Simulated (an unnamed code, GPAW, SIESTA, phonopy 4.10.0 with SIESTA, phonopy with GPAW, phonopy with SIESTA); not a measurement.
# NaCl (Pm-3m): zone-centre modes from displaced atoms, part 3 of 3

Wanted: relaxed cell and Γ modes of NaCl (Pm-3m), from more than one program.

unnamed code; DFT LDA, scalar-relativistic, plane waves, PAW (first level; the others are named where they enter).

So far, highest optical zone-centre mode (no LO-TO term) (cm⁻¹): step 6 (reference phonons by linear response, LDA) 113; step 8 (from forces to phonons, GPAW LDA) 115.

## Step 11: Displaced cells, SIESTA LDA DZP (own cell)

Level of this step: DFT LDA, numerical atomic orbitals (DZP), PseudoDojo norm-conserving pseudopotentials converted to PSML (SIESTA).

Input file forces.py:

```python
import os
import numpy as np
from ase.io import read, write
from ase.units import Rydberg
from ase.calculators.siesta import Siesta
from ase.calculators.siesta.parameters import Species
from glob import glob

def calculator(label):
    return Siesta(label='siesta', directory=label, command='mpirun -n 2 siesta < PREFIX.fdf > PREFIX.out', xc='PW92', basis_set='DZP',
                  energy_shift=0.02 * Rydberg, mesh_cutoff=800 * Rydberg, spin='non-polarized', pseudo_path=os.path.abspath('pseudo'), symlink_pseudos=True,
                  species=[Species(symbol=e, basis_set='DZP', pseudopotential=e + '.psml') for e in ['Na', 'Cl']],
                  fdf_arguments={'kgrid.MonkhorstPack': ['8 0 0 0.0', '0 8 0 0.0', '0 0 8 0.0'], 'SCF.DM.Tolerance': 1e-6, 'MaxSCFIterations': 200, 'SCF.MustConverge': True,
                                 'ElectronicTemperature': '0.01 eV', 'SCF.Mixer.Weight': 0.2, 'SCF.Mixer.History': 8, 'Diag.ParallelOverK': True,
                                 'Grid.CellSampling': ['0.5 0.5 0.0', '0.5 0.0 0.5', '0.0 0.5 0.5']})

forces = []
for name in sorted(glob('POSCAR-*')):
    atoms = read(name, format='vasp')
    atoms.calc = calculator(name.replace('POSCAR', 'disp'))
    forces.append(atoms.get_forces())
    print(name, 'energy', round(atoms.get_potential_energy(), 6), 'eV  largest force', round(float(abs(forces[-1]).max()), 5), 'eV/A', flush=True)
np.save('forces.npy', np.array(forces))
```

Input file POSCAR:

```
Na Cl
 1.0000000000000000
     3.2800791999999990    0.0000000000000000    0.0000000000000000
     0.0000000000000000    3.2800791999999990    0.0000000000000000
     0.0000000000000000    0.0000000000000000    3.2800791999999990
 Na  Cl 
   1   1
Direct
  0.0000000000000000  0.0000000000000000  0.0000000000000000
  0.5000000000000000  0.5000000000000000  0.5000000000000000
```

Input file displace.py:

```python
import phonopy
from phonopy.interface.calculator import read_crystal_structure, write_supercells_with_displacements

cell, info = read_crystal_structure('POSCAR', interface_mode='vasp')
ph = phonopy.Phonopy(cell, supercell_matrix=[1, 1, 1], primitive_matrix='P')
ph.generate_displacements(distance=0.02)
write_supercells_with_displacements('vasp', ph.supercell, ph.supercells_with_displacements)
ph.save('phonopy_disp.yaml')
print(len(ph.supercells_with_displacements), 'displaced supercells of', len(ph.supercell), 'atoms')
```

The run is started by

```
python displace.py
python forces.py
```

The log of the run:

```text
POSCAR-001 energy -1688.867578 eV  largest force 0.01658 eV/A
POSCAR-002 energy -1688.867545 eV  largest force 0.01763 eV/A
```

Worked out from the results:

```
net force left over, by displaced cell : 7.00e-5, 0.00116 eV/Å
```

The largest force components lie between 0.017 and 0.018 eV/Å.

## Step 12: Force constants by phonopy, SIESTA LDA DZP (own cell)

Input file phonons.py:

```python
import numpy as np
import phonopy

ph = phonopy.load('phonopy_disp.yaml', produce_fc=False, is_nac=False)
f = np.load('forces.npy')
ph.forces = f - f.mean(axis=1, keepdims=True)
ph.produce_force_constants()
ph.symmetrize_force_constants()
ph.run_qpoints([[0, 0, 0]])
print('THz', np.round(ph.qpoints.frequencies[0], 3))
ph.set_irreps([0, 0, 0], degeneracy_tolerance=0.05)
ph.show_irreps()
```

The run is started by

```
python phonons.py
```

The log of the run:

```text
THz [-0.    -0.    -0.     3.836  3.836  3.836]

-------------------------------
  Irreducible representations
-------------------------------
q-point: [0. 0. 0.]
Point group: m-3m
Point group at q-point: m-3m

Original rotation matrices:

     1         2         3         4         5         6
 --------  --------  --------  --------  --------  --------
  1  0  0  -1  0  0   0 -1  0   0  1  0  -1  0  0   1  0  0
  0  1  0   0 -1  0   1  0  0  -1  0  0   0 -1  0   0  1  0
  0  0  1   0  0 -1   0  0  1   0  0 -1   0  0  1   0  0 -1

     7         8         9        10        11        12
 --------  --------  --------  --------  --------  --------
  0  1  0   0 -1  0   1  0  0  -1  0  0   0 -1  0   0  1  0
 -1  0  0   1  0  0   0 -1  0   0  1  0  -1  0  0   1  0  0
  0  0  1   0  0 -1   0  0 -1   0  0  1   0  0 -1   0  0  1

    13        14        15        16        17        18
 --------  --------  --------  --------  --------  --------
 -1  0  0   1  0  0   0  1  0   0 -1  0   0  0  1   0  0 -1
  0  1  0   0 -1  0   1  0  0  -1  0  0   1  0  0  -1  0  0
  0  0 -1   0  0  1   0  0 -1   0  0  1   0  1  0   0 -1  0

    19        20        21        22        23        24
 --------  --------  --------  --------  --------  --------
  0  0  1   0  0 -1   0  0  1   0  0 -1   0  0  1   0  0 -1
  0 -1  0   0  1  0  -1  0  0   1  0  0   0  1  0   0 -1  0
  1  0  0  -1  0  0   0 -1  0   0  1  0  -1  0  0   1  0  0

    25        26        27        28        29        30
 --------  --------  --------  --------  --------  --------
  0  0 -1   0  0  1   0  0 -1   0  0  1   0  0 -1   0  0  1
  1  0  0  -1  0  0   0 -1  0   0  1  0  -1  0  0   1  0  0
  0 -1  0   0  1  0  -1  0  0   1  0  0   0  1  0   0 -1  0

    31        32        33        34        35        36
 --------  --------  --------  --------  --------  --------
  0  0 -1   0  0  1   0  1  0   0 -1  0   1  0  0  -1  0  0
[...]
37        38        39        40        41        42
 --------  --------  --------  --------  --------  --------
[...]
43        44        45        46        47        48
 --------  --------  --------  --------  --------  --------
[...]
Transformation matrix:

 1.000  0.000  0.000
 0.000  1.000  0.000
 0.000  0.000  1.000

Rotation matrices after transformation matrix:

     E         i        C4        S4       C4^2       sgh
 --------  --------  --------  --------  --------  --------
[...]
C4        S4       C4^2       sgh       C2        sgd
 --------  --------  --------  --------  --------  --------
[...]
C4^2       sgh       C2        sgd       C3        S6
 --------  --------  --------  --------  --------  --------
[...]
C2        sgd       C3        S6        C4        S4
 --------  --------  --------  --------  --------  --------
[...]
C3        S6        C2        sgd       C3        S6
 --------  --------  --------  --------  --------  --------
[...]
C4        S4        C3        S6        C4        S4
 --------  --------  --------  --------  --------  --------
[...]
0  1  0   0 -1  0   0  0  1   0  0 -1   0  0  1   0  0 -1
  1  0  0  -1  0  0   1  0  0  -1  0  0   0 -1  0   0  1  0

    C3        S6        C2        sgd       C3        S6
 --------  --------  --------  --------  --------  --------
  0 -1  0   0  1  0  -1  0  0   1  0  0   0 -1  0   0  1  0
  0  0  1   0  0 -1   0  0  1   0  0 -1   0  0 -1   0  0  1
 -1  0  0   1  0  0   0  1  0   0 -1  0   1  0  0  -1  0  0

    C2        sgd       C3        S6        C4        S4
 --------  --------  --------  --------  --------  --------
 -1  0  0   1  0  0   0  1  0   0 -1  0   1  0  0  -1  0  0
  0  0 -1   0  0  1   0  0 -1   0  0  1   0  0 -1   0  0  1
  0 -1  0   0  1  0  -1  0  0   1  0  0   0  1  0   0 -1  0

Character table:

  1 (  -0.000): T1u
    ( 3,   0.0) ( 3, 180.0) ( 1,   0.0) ( 1, 180.0) ( 1, 180.0) ( 1,   0.0)
    ( 1,   0.0) ( 1, 180.0) ( 1, 180.0) ( 1,   0.0) ( 1, 180.0) ( 1,   0.0)
    ( 1, 180.0) ( 1,   0.0) ( 1, 180.0) ( 1,   0.0) ( 0,   0.0) ( 0,   0.0)
    ( 1, 180.0) ( 1,   0.0) ( 0,   0.0) ( 0,   0.0) ( 1,   0.0) ( 1, 180.0)
    ( 0,   0.0) ( 0,   0.0) ( 1, 180.0) ( 1,   0.0) ( 0,   0.0) ( 0,   0.0)
    ( 1,   0.0) ( 1, 180.0) ( 0,   0.0) ( 0,   0.0) ( 1,   0.0) ( 1, 180.0)
    ( 0,   0.0) ( 0,   0.0) ( 1, 180.0) ( 1,   0.0) ( 0,   0.0) ( 0,   0.0)
    ( 1, 180.0) ( 1,   0.0) ( 0,   0.0) ( 0,   0.0) ( 1,   0.0) ( 1, 180.0)

  4 (   3.836): T1u
    ( 3,   0.0) ( 3, 180.0) ( 1,   0.0) ( 1, 180.0) ( 1, 180.0) ( 1,   0.0)
    ( 1,   0.0) ( 1, 180.0) ( 1, 180.0) ( 1,   0.0) ( 1, 180.0) ( 1,   0.0)
    ( 1, 180.0) ( 1,   0.0) ( 1, 180.0) ( 1,   0.0) ( 0,   0.0) ( 0,   0.0)
    ( 1, 180.0) ( 1,   0.0) ( 0,   0.0) ( 0,   0.0) ( 1,   0.0) ( 1, 180.0)
    ( 0,   0.0) ( 0,   0.0) ( 1, 180.0) ( 1,   0.0) ( 0,   0.0) ( 0,   0.0)
    ( 1,   0.0) ( 1, 180.0) ( 0,   0.0) ( 0,   0.0) ( 1,   0.0) ( 1, 180.0)
    ( 0,   0.0) ( 0,   0.0) ( 1, 180.0) ( 1,   0.0) ( 0,   0.0) ( 0,   0.0)
    ( 1, 180.0) ( 1,   0.0) ( 0,   0.0) ( 0,   0.0) ( 1,   0.0) ( 1, 180.0)
```

Numbers from this step:

| Property | Result |
| --- | --- |
| highest optical zone-centre mode (no LO-TO term) | 128.0 cm⁻¹ |
| lowest optical zone-centre mode | 128.0 cm⁻¹ |

No LO-TO term; unit eigenvectors of the mass-weighted matrix. Modes at Γ, with each element's share of the kinetic energy:

| mode | frequency (cm⁻¹) | symmetry | Na % | Cl % |
| --- | --- | --- | --- | --- |
| 1 | 0.0 | T1u | 39 | 61 |
| 2 | 0.0 | T1u | 39 | 61 |
| 3 | 0.0 | T1u | 39 | 61 |
| 4 | 128.0 | T1u | 61 | 39 |
| 5 | 128.0 | T1u | 61 | 39 |
| 6 | 128.0 | T1u | 61 | 39 |

The highest optical mode goes from 113 cm⁻¹ in the first level to 128 cm⁻¹, in a cell 7.7 % smaller, which alone would push it that way.

## Step 13: The two compared: unnamed-code LDA and SIESTA LDA DZP (own cell)

Numbers from this step:

```
root-mean-square difference : 14.8 cm⁻¹
largest difference          : 14.8 cm⁻¹
```

Optical modes, paired by symmetry label. Frequencies side by side, by row:

| q (reciprocal lattice) | mode | unnamed-code LDA (cm⁻¹) | SIESTA LDA DZP (own cell) (cm⁻¹) |
| --- | --- | --- | --- |
| 0 0 0 | 4 | 113.2 | 128 |
| 0 0 0 | 5 | 113.2 | 128 |
| 0 0 0 | 6 | 113.2 | 128 |

The largest difference on the solved modes is 14.8 cm⁻¹, 13 % of the first level's highest frequency, on a mode that goes from 113 to 128 cm⁻¹. With one functional a miss of this size is no scatter between programs: it points to the atomic-orbital basis or the pseudopotentials of the second run.

## Step 14: Forces on displaced atoms, SIESTA LDA SZP

Strictly confined atomic orbitals (SZP) keep the basis small; forces then carry an error of the basis and a ripple from the real-space grid.

This step: DFT LDA, numerical atomic orbitals (SZP), PseudoDojo norm-conserving pseudopotentials converted to PSML (SIESTA 5.4.2).

Changes to forces.py since step 11:

```diff
@@ -9,5 +9,5 @@
 def calculator(label):
-    return Siesta(label='siesta', directory=label, command='mpirun -n 2 siesta < PREFIX.fdf > PREFIX.out', xc='PW92', basis_set='DZP',
+    return Siesta(label='siesta', directory=label, command='mpirun -n 2 siesta < PREFIX.fdf > PREFIX.out', xc='PW92', basis_set='SZP',
                   energy_shift=0.02 * Rydberg, mesh_cutoff=800 * Rydberg, spin='non-polarized', pseudo_path=os.path.abspath('pseudo'), symlink_pseudos=True,
-                  species=[Species(symbol=e, basis_set='DZP', pseudopotential=e + '.psml') for e in ['Na', 'Cl']],
+                  species=[Species(symbol=e, basis_set='SZP', pseudopotential=e + '.psml') for e in ['Na', 'Cl']],
                   fdf_arguments={'kgrid.MonkhorstPack': ['8 0 0 0.0', '0 8 0 0.0', '0 0 8 0.0'], 'SCF.DM.Tolerance': 1e-6, 'MaxSCFIterations': 200, 'SCF.MustConverge': True,
```

Input file POSCAR:

```
Na Cl
 1.0000000000000000
     3.3686314484204543    0.0000000000000000   -0.0000000000000000
     0.0000000000000000    3.3686314484204543    0.0000000000000000
     0.0000000000000000    0.0000000000000000    3.3686314484204543
 Na  Cl 
   1   1
Direct
 -0.0000000000000000 -0.0000000000000000  0.0000000000000000
  0.4999999999999999  0.4999999999999999  0.4999999999999999
```

displace.py is that of step 11.

The run is started by

```
python displace.py
python forces.py
```

The log of the run:

```text
POSCAR-001 energy -1688.485358 eV  largest force 0.00823 eV/A
POSCAR-002 energy -1688.485348 eV  largest force 0.00864 eV/A
```

Numbers from this step:

| Quantity | Value |
| --- | --- |
| net force left over, by displaced cell | 2.00e-5, 4.20e-4 eV/Å |

The largest force component is 0.0086 eV/Å.

## Step 15: Force constants by phonopy, SIESTA LDA SZP

phonons.py is that of step 12.

The run is started by

```
python phonons.py
```

The log of the run:

```text
THz [0.    0.    0.    2.701 2.701 2.701]

-------------------------------
  Irreducible representations
-------------------------------
q-point: [0. 0. 0.]
Point group: m-3m
Point group at q-point: m-3m

Original rotation matrices:

     1         2         3         4         5         6
 --------  --------  --------  --------  --------  --------
  1  0  0  -1  0  0   0 -1  0   0  1  0  -1  0  0   1  0  0
  0  1  0   0 -1  0   1  0  0  -1  0  0   0 -1  0   0  1  0
  0  0  1   0  0 -1   0  0  1   0  0 -1   0  0  1   0  0 -1

     7         8         9        10        11        12
 --------  --------  --------  --------  --------  --------
[...]
13        14        15        16        17        18
 --------  --------  --------  --------  --------  --------
[...]
37        38        39        40        41        42
[...]
43        44        45        46        47        48
[...]
Transformation matrix:

 1.000  0.000  0.000
 0.000  1.000  0.000
 0.000  0.000  1.000

Rotation matrices after transformation matrix:

[...]
C4        S4       C4^2       sgh       C2        sgd
[...]
C4^2       sgh       C2        sgd       C3        S6
[...]
C2        sgd       C3        S6        C4        S4
[...]
C3        S6        C2        sgd       C3        S6
[...]
C4        S4        C3        S6        C4        S4
[...]
C3        S6        C2        sgd       C3        S6
 --------  --------  --------  --------  --------  --------
[...]
C2        sgd       C3        S6        C4        S4
 --------  --------  --------  --------  --------  --------
[...]
0  0 -1   0  0  1   0  0 -1   0  0  1   0  0 -1   0  0  1
  0 -1  0   0  1  0  -1  0  0   1  0  0   0  1  0   0 -1  0

Character table:

  1 (  -0.000): T1u
    ( 3,   0.0) ( 3, 180.0) ( 1,   0.0) ( 1, 180.0) ( 1, 180.0) ( 1,   0.0)
    ( 1,   0.0) ( 1, 180.0) ( 1, 180.0) ( 1,   0.0) ( 1, 180.0) ( 1,   0.0)
    ( 1, 180.0) ( 1,   0.0) ( 1, 180.0) ( 1,   0.0) ( 0,   0.0) ( 0,   0.0)
[...]
4 (   2.701): T1u
[...]
( 0,   0.0) ( 0,   0.0) ( 1, 180.0) ( 1,   0.0) ( 0,   0.0) ( 0,   0.0)
    ( 1, 180.0) ( 1,   0.0) ( 0,   0.0) ( 0,   0.0) ( 1,   0.0) ( 1, 180.0)
```

Numbers from this step:

- highest optical zone-centre mode (no LO-TO term): 90.08 cm⁻¹
- lowest optical zone-centre mode: 90.08 cm⁻¹

No LO-TO term; unit eigenvectors of the mass-weighted matrix. Modes at Γ, with each element's share of the kinetic energy:

| mode | frequency (cm⁻¹) | symmetry | Na % | Cl % |
| --- | --- | --- | --- | --- |
| 1 | 0.0 | T1u | 39 | 61 |
| 2 | 0.0 | T1u | 39 | 61 |
| 3 | 0.0 | T1u | 39 | 61 |
| 4 | 90.1 | T1u | 61 | 39 |
| 5 | 90.1 | T1u | 61 | 39 |
| 6 | 90.1 | T1u | 61 | 39 |

The highest optical mode goes from 113 cm⁻¹ in the first level to 90 cm⁻¹ in the same cell.

## Step 16: Side by side: unnamed-code LDA and SIESTA LDA SZP

Numbers from this step:

```yaml
root_mean_square_difference: 23.1 cm⁻¹
largest_difference: 23.1 cm⁻¹
```

Optical modes, paired by symmetry label. Frequencies side by side, by row:

| q (reciprocal lattice) | mode | unnamed-code LDA (cm⁻¹) | SIESTA LDA SZP (cm⁻¹) |
| --- | --- | --- | --- |
| 0 0 0 | 4 | 113.2 | 90.1 |
| 0 0 0 | 5 | 113.2 | 90.1 |
| 0 0 0 | 6 | 113.2 | 90.1 |

The largest difference on the solved modes is 23.1 cm⁻¹, 20 % of the first level's highest frequency, on a mode that goes from 113 to 90 cm⁻¹. With one functional a miss of this size is no scatter between programs: it points to the atomic-orbital basis or the pseudopotentials of the second run.

## Step 17: The ladder

Results are set side by side.

Optical modes at the zone centre, no LO-TO term. Levels:

| level | volume (Å³/atom) | highest (cm⁻¹) | median (cm⁻¹) | lowest optical (cm⁻¹) | imaginary modes | CPU time (s) |
| --- | --- | --- | --- | --- | --- | --- |
| unnamed-code LDA | 19.11 | 113.2 | 113.2 | 113.2 | 0 | 31.7 |
| GPAW LDA 500 | 19.11 | 115.3 | 115.3 | 115.3 | 0 | – |
| SIESTA LDA DZP (own cell) | 17.64 | 128 | 128 | 128 | 0 | – |
| SIESTA LDA SZP | 19.11 | 90.1 | 90.1 | 90.1 | 0 | – |

The highest mode spans 90.1 to 128.0 cm⁻¹ over the rows.

## Step 18: Summary of results

| Quantity | Value |
| --- | --- |
| space group after relaxation | Pm-3m |
| volume per atom | 19.1 Å³ |
| gap on the k-mesh | 4.01 eV |
| highest and lowest optical mode, unnamed-code LDA | 113 and 113 cm⁻¹ |
| highest and lowest optical mode, GPAW LDA 500 | 115 and 115 cm⁻¹ |
| highest and lowest optical mode, SIESTA LDA DZP (own cell) | 128 and 128 cm⁻¹ |
| highest and lowest optical mode, SIESTA LDA SZP | 90 and 90 cm⁻¹ |
| highest optical zone-centre mode (no LO-TO term) (first level) | 113.2 cm⁻¹ |

**Reading.** With unnamed-code LDA the optical modes of NaCl at the zone centre lie at 113 cm⁻¹, so it is stable at Γ. Without the LO-TO term the highest polar mode is the transverse one. In the first level's cell, GPAW LDA 500 misses unnamed-code LDA by 1.9 %, and SIESTA LDA SZP, the farthest, misses it by 20 % of its highest frequency (root mean square). Each in its own relaxed cell, SIESTA LDA DZP misses unnamed-code LDA by 13 % of its highest frequency (root mean square). Of the further levels GPAW LDA 500 and SIESTA LDA DZP (own cell) stand closest, 11 % apart by the same measure. Where modes are paired by rank, a crossing of modes can hide larger changes than these shares show. No row of the table has an imaginary mode at the zone centre; other wavevectors were not solved. No LO-TO term was added to the displaced-cell results, so polar modes near Γ lack their splitting. These are harmonic frequencies at zero temperature: anharmonic shifts and linewidths and thermal expansion are left out. The structure comes from a database and need not be the phase that is stable at ambient conditions.

[Host names and launcher messages were left out of these logs when they were recorded.]

[Logs are printed without paths, hosts, clocks, repeated set-up lines and the standing remarks that a program may print on its own settings, such as how far it seeks lower states.]

[Hosts, paths, dates, database ids (printed as entryN), source tags and the programs' standing remarks are cut or masked in the printed files.]
